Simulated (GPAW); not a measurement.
# Se K-edge XANES of TaSe2 (R3m)

How does the Se K edge of TaSe2 (R3m) move when the bonds are compressed or stretched?

Program: GPAW 26.7.0. Level of theory: X-ray absorption from dipole matrix elements to empty bands, plane-wave PAW LDA, without spin-orbit coupling. Results are calculated unless marked as measured.

This is a report of a sequence of runs, with most program output left out.

## Step 1: The structure

The structure is trigonal, space group R3m (No. 160). Conventional cell: a = 3.472 Å, b = 3.472 Å, c = 20.218 Å, α = 90.00°, β = 90.00°, γ = 120.00°. Nearest to Ta lie 6 Se at 2.60 to 2.61 Å. Nearest to Se lie 3 Ta at 2.61 Å. Se has 3 Ta at 2.60 Å nearest. Farther neighbours and most contacts between anions are not listed.

Coordinates:

```cif
data_structure
_symmetry_space_group_name_H-M 'R3m:H'
_symmetry_Int_Tables_number 160
_cell_length_a 3.4718
_cell_length_b 3.4718
_cell_length_c 20.2178
_cell_angle_alpha 90.000
_cell_angle_beta 90.000
_cell_angle_gamma 120.000
_cell_volume 211.05
loop_
_atom_site_label
_atom_site_type_symbol
_atom_site_symmetry_multiplicity
_atom_site_Wyckoff_symbol
_atom_site_fract_x
_atom_site_fract_y
_atom_site_fract_z
_atom_site_occupancy
Ta1 Ta 3 a 0.66667 0.33333 0.33327 1
Se1 Se 3 a 0.33333 0.66667 0.25084 1
Se2 Se 3 a 0.66667 0.33333 0.08222 1
```

## Step 2: The field without a hole

The ground state comes first: it tells whether the system has a gap, which decides how the excited electron is treated.

Contents of scf.py:

```python
import numpy as np
from ase import Atoms
from ase.parallel import parprint, paropen
from gpaw import GPAW, PW, FermiDirac, Mixer, MixerDif, setup_paths
from gpaw.test import gen
setup_paths.insert(0, '.')
gen('Se', name='nch1s', xcname='LDA', corehole=(1, 0, 0), write_xml=True)
from gpaw.mpi import world
world.barrier()

atoms = Atoms('TaSe2',
    cell=[[1.73590406, 1.00222468, 6.73926787],
     [-1.73590406, 1.00222468, 6.73926787],
     [0, -2.00444936, 6.73926787]],
    scaled_positions=[[0.99993793, 0.99993793, 0.99993793],
     [0.58417106, 0.58417106, 0.58417106],
     [0.74889101, 0.74889101, 0.74889101]],
    pbc=True)
atoms.calc = calc = GPAW(legacy_gpaw=True, mode=PW(430), xc='LDA', setups={1: 'nch1s'},
    kpts={'size': (8, 8, 8), 'gamma': True}, occupations=FermiDirac(0.05),
    charge=0, mixer=Mixer(0.1, 5, 50), maxiter=150,
    convergence={'density': 0.0001}, txt='scf.txt')
energy = atoms.get_potential_energy() + calc.get_reference_energy()
ef = calc.get_fermi_level()
out = dict(energy=energy, fermi=ef, forces=atoms.get_forces().tolist())
parprint(f'all-electron energy {energy:.4f} eV, Fermi level {ef:.4f} eV')
ev = np.array([[calc.get_eigenvalues(k, s) for k in range(len(calc.get_ibz_k_points()))] for s in range(calc.get_number_of_spins())])
out['homo'], out['lumo'], out['counts'] = ev[ev < ef].max(), ev[ev > ef].min(), sorted(set((ev < ef).sum((0, 2)).tolist()))
out['filled'] = (ev[:, 0] < ef).sum(1).tolist()
import json
with paropen('out.json', 'w') as f:
    json.dump(out, f)
```

Launch:

```console
$ OMP_NUM_THREADS=1 mpirun -n 2 gpaw python scf.py
```

It took 2.8 min on 2 MPI ranks of Arm Neoverse V1, shared host; peak memory 0.27 GiB.

The mesh shows no gap, so the system is treated as a metal and the core electron is put at the Fermi level (neutral cell).

## Step 3: Supercell without a hole, the energy reference

The photon energy needs a difference of total energies, so the cell and mesh of the coming hole run are first run without a hole.

Changes to scf.py since step 2:

```diff
@@ -10,12 +10,18 @@
 
-atoms = Atoms('TaSe2',
-    cell=[[1.73590406, 1.00222468, 6.73926787],
-     [-1.73590406, 1.00222468, 6.73926787],
-     [0, -2.00444936, 6.73926787]],
-    scaled_positions=[[0.99993793, 0.99993793, 0.99993793],
-     [0.58417106, 0.58417106, 0.58417106],
-     [0.74889101, 0.74889101, 0.74889101]],
+atoms = Atoms('Ta3Se6',
+    cell=[[0, 6.01334807, 0],
+     [5.20771219, 3.00667403, 0],
+     [-1.73590406, -1.00222468, -6.73926787]],
+    scaled_positions=[[0, 0.00006207, 0.00018621],
+     [0.33333333, 0.3333954, 0.00018621],
+     [0.66666667, 0.66672874, 0.00018621],
+     [0, 0.41582894, 0.24748682],
+     [0.33333333, 0.74916227, 0.24748682],
+     [0.66666667, 0.08249561, 0.24748682],
+     [0, 0.25110899, 0.75332697],
+     [0.33333333, 0.58444232, 0.75332697],
+     [0.66666667, 0.91777566, 0.75332697]],
     pbc=True)
-atoms.calc = calc = GPAW(legacy_gpaw=True, mode=PW(430), xc='LDA', setups={1: 'nch1s'},
-    kpts={'size': (8, 8, 8), 'gamma': True}, occupations=FermiDirac(0.05),
+atoms.calc = calc = GPAW(legacy_gpaw=True, mode=PW(430), xc='LDA', setups={3: 'nch1s'},
+    kpts={'size': (3, 3, 3), 'gamma': True}, occupations=FermiDirac(0.1),
     charge=0, mixer=Mixer(0.1, 5, 50), maxiter=150,
```

Run time: 46 s. Hardware: 2 MPI ranks; peak memory 0.27 GiB; 91 s of CPU time.

Reference energy: -1667935.012 eV with the cores included.

## Step 4: Spectrum with XCH, Se atom 2

The holes are 6.0 Å apart. In GPAW the data set carries the hole's charge, so charge=0 means a charged cell and charge=-1 a neutral one. The excited electron is kept in the cell, where it fills the lowest empty states and screens the hole. After the field has converged, empty bands are computed with the density fixed and the dipole matrix elements are summed.

The absorber has 3 Ta at 2.61 Å (pyramidal, site symmetry 3m).

Contents of xas.py:

```python
import numpy as np
from ase import Atoms
from ase.parallel import parprint, paropen
from gpaw import GPAW, PW, FermiDirac, Mixer, MixerDif, setup_paths
from gpaw.test import gen
setup_paths.insert(0, '.')
gen('Se', name='fch1s', xcname='LDA', corehole=(1, 0, 1), write_xml=True)
from gpaw.mpi import world
world.barrier()

atoms = Atoms('Ta3Se6',
    cell=[[0, 6.01334807, 0],
     [5.20771219, 3.00667403, 0],
     [-1.73590406, -1.00222468, -6.73926787]],
    scaled_positions=[[0, 0.00006207, 0.00018621],
     [0.33333333, 0.3333954, 0.00018621],
     [0.66666667, 0.66672874, 0.00018621],
     [0, 0.41582894, 0.24748682],
     [0.33333333, 0.74916227, 0.24748682],
     [0.66666667, 0.08249561, 0.24748682],
     [0, 0.25110899, 0.75332697],
     [0.33333333, 0.58444232, 0.75332697],
     [0.66666667, 0.91777566, 0.75332697]],
    pbc=True)
atoms.calc = calc = GPAW(legacy_gpaw=True, mode=PW(430), xc='LDA', setups={3: 'fch1s'},
    kpts={'size': (3, 3, 3), 'gamma': True}, occupations=FermiDirac(0.1),
    charge=-1, mixer=Mixer(0.1, 5, 50), maxiter=150,
    convergence={'density': 0.0001}, txt='scf.txt')
energy = atoms.get_potential_energy() + calc.get_reference_energy()
ef = calc.get_fermi_level()
out = dict(energy=energy, fermi=ef, forces=atoms.get_forces().tolist())
parprint(f'all-electron energy {energy:.4f} eV, Fermi level {ef:.4f} eV')
ev = np.array([[calc.get_eigenvalues(k, s) for k in range(len(calc.get_ibz_k_points()))] for s in range(calc.get_number_of_spins())])
out['homo'], out['lumo'], out['counts'] = ev[ev < ef].max(), ev[ev > ef].min(), sorted(set((ev < ef).sum((0, 2)).tolist()))
out['filled'] = (ev[:, 0] < ef).sum(1).tolist()

from ase.units import Ha
from gpaw.xas import dipole_matrix_elements
nb = int(calc.get_number_of_electrons() / 2) + 143
top, nb = nb, nb + 8 + nb // 12
nscf = calc.fixed_density(kpts={'size': (4, 4, 3), 'gamma': True}, nbands=nb,
    convergence={'bands': top, 'eigenstates': 1e-5}, maxiter=60, txt='nscf.txt')
cell = atoms.cell.array
ops = [cell.T @ U.T @ np.linalg.inv(cell.T) for U in nscf.wfs.kd.symmetry.op_scc]
E = np.arange(-6, 34, 0.1)
fwhm = np.interp(E, [4, 25], [2.33, 3.5])
Y, X, zero, highest = 0, 0, 1e9, 1e9
for spin in range(nscf.get_number_of_spins()):
    wfs = nscf.wfs
    A = dipole_matrix_elements(wfs.setups[3])
    eps = np.zeros((wfs.kd.nibzkpts, nb))
    d = np.zeros((3, A.shape[1], wfs.kd.nibzkpts, nb), complex)
    for kpt in wfs.kpt_u:
        if kpt.s == spin and 3 in kpt.P_ani:
            eps[kpt.k] = kpt.eps_n * Ha
            d[:, :, kpt.k] = (kpt.weight * wfs.nspins / 2) ** 0.5 * np.inner(A, kpt.P_ani[3])
    world.sum(eps)
    world.sum(d)
    T = np.einsum('amkn,bmkn->abkn', d, d.conj()).real
    T = sum(np.einsum('ai,ijkn,bj->abkn', R, T, R) for R in ops) / len(ops)
    empty = eps > ef
    zero, highest = min(zero, eps[empty].min()), min(highest, eps[:, top - 1].min())
    lines = [(eps, T, empty)] if spin == 0 else lines + [(eps, T, empty)]
for eps, T, empty in lines:
    f = np.einsum('aakn->akn', T).reshape(3, -1)
    x = eps.ravel() - zero
    w = np.interp(x, E, fwhm) / 2.35482
    g = np.exp(-0.5 * ((E[:, None] - x) / w) ** 2) / (w * (2 * np.pi) ** 0.5)
    Y = Y + (f * empty.ravel()) @ g.T
    X = X + (f * ~empty.ravel()) @ g.T
out.update(E=E.round(2).tolist(), xas=Y.tolist(), xes=X.tolist(), zero=zero, valid=highest - zero, nk=len(eps), nb=nb)
for i in range(0, len(E), 10):
    parprint(f'{E[i]:7.2f}', *(f'{v:10.3e}' for v in Y[:, i]))
import json
with paropen('out.json', 'w') as f:
    json.dump(out, f)
```

Launch:

```console
$ OMP_NUM_THREADS=1 mpirun -n 2 gpaw python xas.py
```

It took 6.2 min on 2 MPI ranks; peak memory 0.55 GiB; 12 min of CPU time.

The Se K spectrum, Se atom 2, excited-electron core hole (neutral cell) (energy from the lowest empty level; intensity scaled to a mean of 1 over the first 20 eV; polarised curves are means over the symmetry-equivalent atoms):

```csv
E (eV),isotropic,ε ⊥ c,ε ∥ c
-2.0,0.01,0.01,0.01
-1.4,0.02,0.02,0.02
-0.8,0.04,0.04,0.04
-0.2,0.09,0.10,0.08
0.4,0.20,0.24,0.14
1.0,0.47,0.56,0.28
1.6,0.92,1.10,0.56
2.2,1.41,1.64,0.95
2.8,1.68,1.86,1.31
3.4,1.62,1.70,1.45
4.0,1.35,1.34,1.37
4.6,1.05,0.99,1.18
5.2,0.83,0.73,1.01
5.8,0.72,0.60,0.96
6.4,0.72,0.59,1.00
7.0,0.81,0.66,1.11
7.6,0.94,0.78,1.25
8.2,1.06,0.91,1.34
8.8,1.13,1.04,1.33
9.4,1.19,1.16,1.23
10.0,1.24,1.29,1.14
10.6,1.30,1.40,1.12
11.2,1.35,1.44,1.17
11.8,1.35,1.40,1.23
12.4,1.29,1.31,1.23
13.0,1.19,1.20,1.16
13.6,1.06,1.08,1.03
14.2,0.95,0.97,0.90
14.8,0.85,0.88,0.78
15.4,0.79,0.83,0.71
16.0,0.76,0.80,0.68
16.6,0.76,0.80,0.68
17.2,0.78,0.82,0.70
17.8,0.80,0.83,0.74
18.4,0.81,0.83,0.78
19.0,0.82,0.82,0.82
19.6,0.82,0.81,0.84
20.2,0.82,0.80,0.85
20.8,0.83,0.81,0.86
21.4,0.84,0.82,0.88
22.0,0.86,0.83,0.92
22.6,0.89,0.85,0.96
23.2,0.91,0.87,0.99
23.8,0.94,0.91,1.01
24.4,0.97,0.94,1.01
25.0,0.98,0.97,1.00
25.6,0.99,0.99,0.98
26.2,0.98,1.00,0.95
26.8,0.97,0.99,0.92
27.4,0.95,0.98,0.90
28.0,0.94,0.96,0.90
28.6,0.93,0.93,0.92
29.2,0.92,0.91,0.95
29.8,0.92,0.89,0.99
30.4,0.93,0.88,1.02
31.0,0.93,0.88,1.04
31.6,0.95,0.89,1.05
```

Main maxima below 30 eV (height): 3.0 eV (1.69), 11.4 eV (1.35) and 25.4 eV (0.99). A K edge sees empty p states; the first features are Se p mixed into the empty d states of the Ta neighbours, and the broad ones above probably into the cations' higher empty bands.

The energy difference (zero at 12670 eV) isn't read as a photon energy: for so heavy an absorber the terms left out (the hole's spin, the functional's error) amount to tens of eV or more.

## Step 5: Supercell without a hole, the energy reference

The cell changes for the next run, so it gets a reference energy of its own.

The cell differs from the one that the last finished run ended in (a 6.013 → 5.953 Å, b 6.013 → 5.953 Å, c 7.031 → 6.960 Å).

Changes to scf.py since step 3:

```diff
@@ -11,5 +11,5 @@
 atoms = Atoms('Ta3Se6',
-    cell=[[0, 6.01334807, 0],
-     [5.20771219, 3.00667403, 0],
-     [-1.73590406, -1.00222468, -6.73926787]],
+    cell=[[0, 5.95260302, 0],
+     [5.15510544, 2.97630151, 0],
+     [-1.71836848, -0.9921005, -6.6711898]],
     scaled_positions=[[0, 0.00006207, 0.00018621],
```

Launch:

```console
$ OMP_NUM_THREADS=1 mpirun -n 2 gpaw python scf.py
```

Wall time 48 s (2 MPI ranks); peak memory 0.26 GiB; 96 s of CPU time.

Reference energy: -1667935.173 eV with the cores included.

## Step 6: Spectrum with XCH, Se atom 2

Shorter bonds are expected to push antibonding states and scattering resonances up, and longer ones down; the cell is scaled to test that.

Changed against the first core-hole run: volume scale from 1 to 0.97.

Changes to xas.py since step 4:

```diff
@@ -11,5 +11,5 @@
 atoms = Atoms('Ta3Se6',
-    cell=[[0, 6.01334807, 0],
-     [5.20771219, 3.00667403, 0],
-     [-1.73590406, -1.00222468, -6.73926787]],
+    cell=[[0, 5.95260302, 0],
+     [5.15510544, 2.97630151, 0],
+     [-1.71836848, -0.9921005, -6.6711898]],
     scaled_positions=[[0, 0.00006207, 0.00018621],
@@ -38,3 +38,3 @@
 from gpaw.xas import dipole_matrix_elements
-nb = int(calc.get_number_of_electrons() / 2) + 143
+nb = int(calc.get_number_of_electrons() / 2) + 140
 top, nb = nb, nb + 8 + nb // 12
```

Launch:

```console
$ OMP_NUM_THREADS=1 mpirun -n 2 gpaw python xas.py
```

Run time: 6.1 min. Hardware: 2 MPI ranks; peak memory 0.53 GiB.

```csv
E (eV),first run,this run
-2.0,0.01,0.01
-1.0,0.03,0.03
0.0,0.12,0.11
1.0,0.47,0.41
2.0,1.26,1.16
3.0,1.69,1.67
4.0,1.35,1.39
5.0,0.89,0.93
6.0,0.71,0.71
7.0,0.81,0.79
8.0,1.02,1.00
9.0,1.15,1.14
10.0,1.24,1.21
11.0,1.34,1.31
12.0,1.33,1.34
13.0,1.19,1.23
14.0,0.98,1.04
15.0,0.83,0.87
16.0,0.76,0.79
17.0,0.77,0.78
18.0,0.80,0.81
19.0,0.82,0.83
20.0,0.82,0.82
21.0,0.83,0.82
22.0,0.86,0.84
23.0,0.90,0.87
24.0,0.95,0.92
25.0,0.98,0.96
26.0,0.98,0.98
27.0,0.96,0.97
28.0,0.94,0.95
29.0,0.92,0.93
30.0,0.92,0.92
31.0,0.93,0.91
32.0,0.96,0.92
```

Against the first run the r.m.s. difference is 3 %. The highest intensity below 24 eV stays at 3.0 eV.

The photon energy of the zero moves by -0.00 eV.

## Step 7: Supercell without a hole, the energy reference

The cell differs from the one that the last finished run ended in (a 5.953 → 6.131 Å, b 5.953 → 6.131 Å, c 6.960 → 7.169 Å).

Changes to scf.py since step 5:

```diff
@@ -11,5 +11,5 @@
 atoms = Atoms('Ta3Se6',
-    cell=[[0, 5.95260302, 0],
-     [5.15510544, 2.97630151, 0],
-     [-1.71836848, -0.9921005, -6.6711898]],
+    cell=[[0, 6.13128679, 0],
+     [5.30985012, 3.0656434, 0],
+     [-1.76995004, -1.02188113, -6.87144393]],
     scaled_positions=[[0, 0.00006207, 0.00018621],
```

Launch:

```console
$ OMP_NUM_THREADS=1 mpirun -n 2 gpaw python scf.py
```

The job ended after 45 s (2 MPI ranks; peak memory 0.26 GiB).

Reference energy: -1667934.378 eV with the cores included.

## Step 8: Spectrum with XCH, Se atom 2

Changed against the first core-hole run: volume scale from 1 to 1.06.

Changes to xas.py since step 6:

```diff
@@ -11,5 +11,5 @@
 atoms = Atoms('Ta3Se6',
-    cell=[[0, 5.95260302, 0],
-     [5.15510544, 2.97630151, 0],
-     [-1.71836848, -0.9921005, -6.6711898]],
+    cell=[[0, 6.13128679, 0],
+     [5.30985012, 3.0656434, 0],
+     [-1.76995004, -1.02188113, -6.87144393]],
     scaled_positions=[[0, 0.00006207, 0.00018621],
@@ -38,3 +38,3 @@
 from gpaw.xas import dipole_matrix_elements
-nb = int(calc.get_number_of_electrons() / 2) + 140
+nb = int(calc.get_number_of_electrons() / 2) + 151
 top, nb = nb, nb + 8 + nb // 12
```

Launch:

```console
$ OMP_NUM_THREADS=1 mpirun -n 2 gpaw python xas.py
```

Elapsed: 6.8 min, on 2 MPI ranks; peak memory 0.57 GiB; 14 min of CPU time.

```csv
E (eV),first run,this run
-2.0,0.01,0.01
-1.0,0.03,0.03
0.0,0.12,0.15
1.0,0.47,0.60
2.0,1.26,1.44
3.0,1.69,1.71
4.0,1.35,1.26
5.0,0.89,0.82
6.0,0.71,0.71
7.0,0.81,0.84
8.0,1.02,1.05
9.0,1.15,1.19
10.0,1.24,1.30
11.0,1.34,1.37
12.0,1.33,1.29
13.0,1.19,1.08
14.0,0.98,0.87
15.0,0.83,0.75
16.0,0.76,0.73
17.0,0.77,0.76
18.0,0.80,0.79
19.0,0.82,0.81
20.0,0.82,0.83
21.0,0.83,0.87
22.0,0.86,0.92
23.0,0.90,0.97
24.0,0.95,1.00
25.0,0.98,1.00
26.0,0.98,0.97
27.0,0.96,0.94
28.0,0.94,0.93
29.0,0.92,0.94
30.0,0.92,0.97
31.0,0.93,1.00
32.0,0.96,1.05
```

Against the first run the r.m.s. difference is 6 %. The highest intensity below 24 eV goes from 3.0 eV (1.69) to 2.8 eV (1.74).

The photon energy of the zero moves by +0.01 eV.

## Step 9: Reference energy of the supercell

The cell differs from the one that the last finished run ended in (a 6.131 → 6.189 Å, b 6.131 → 6.189 Å, c 7.169 → 7.236 Å).

Changes to scf.py since step 7:

```diff
@@ -11,5 +11,5 @@
 atoms = Atoms('Ta3Se6',
-    cell=[[0, 6.13128679, 0],
-     [5.30985012, 3.0656434, 0],
-     [-1.76995004, -1.02188113, -6.87144393]],
+    cell=[[0, 6.18859186, 0],
+     [5.35947777, 3.09429593, 0],
+     [-1.78649259, -1.03143198, -6.93566676]],
     scaled_positions=[[0, 0.00006207, 0.00018621],
```

Launch:

```console
$ OMP_NUM_THREADS=1 mpirun -n 2 gpaw python scf.py
```

Run time: 47 s. Hardware: 2 MPI ranks; peak memory 0.27 GiB; 94 s of CPU time.

Reference energy: -1667933.936 eV with the cores included.

[end of part 1 of 2]

[Logs are printed without paths, hosts, clocks, repeated set-up lines and the standing remarks that a program may print on its own settings, such as how far it seeks lower states.]

[Hosts, paths, dates, database ids (printed as entryN), source tags and the programs' standing remarks are cut or masked in the printed files.]

[Lists of maxima count a maximum above −3 eV only where it reaches 4 % of the highest in the window and stands out from its surroundings by 2 % of it (1.5 % where it reaches 55 %); shoulders and weaker maxima are passed over, and of the rest the first, up to two pre-edge ones and the few strongest are named.]
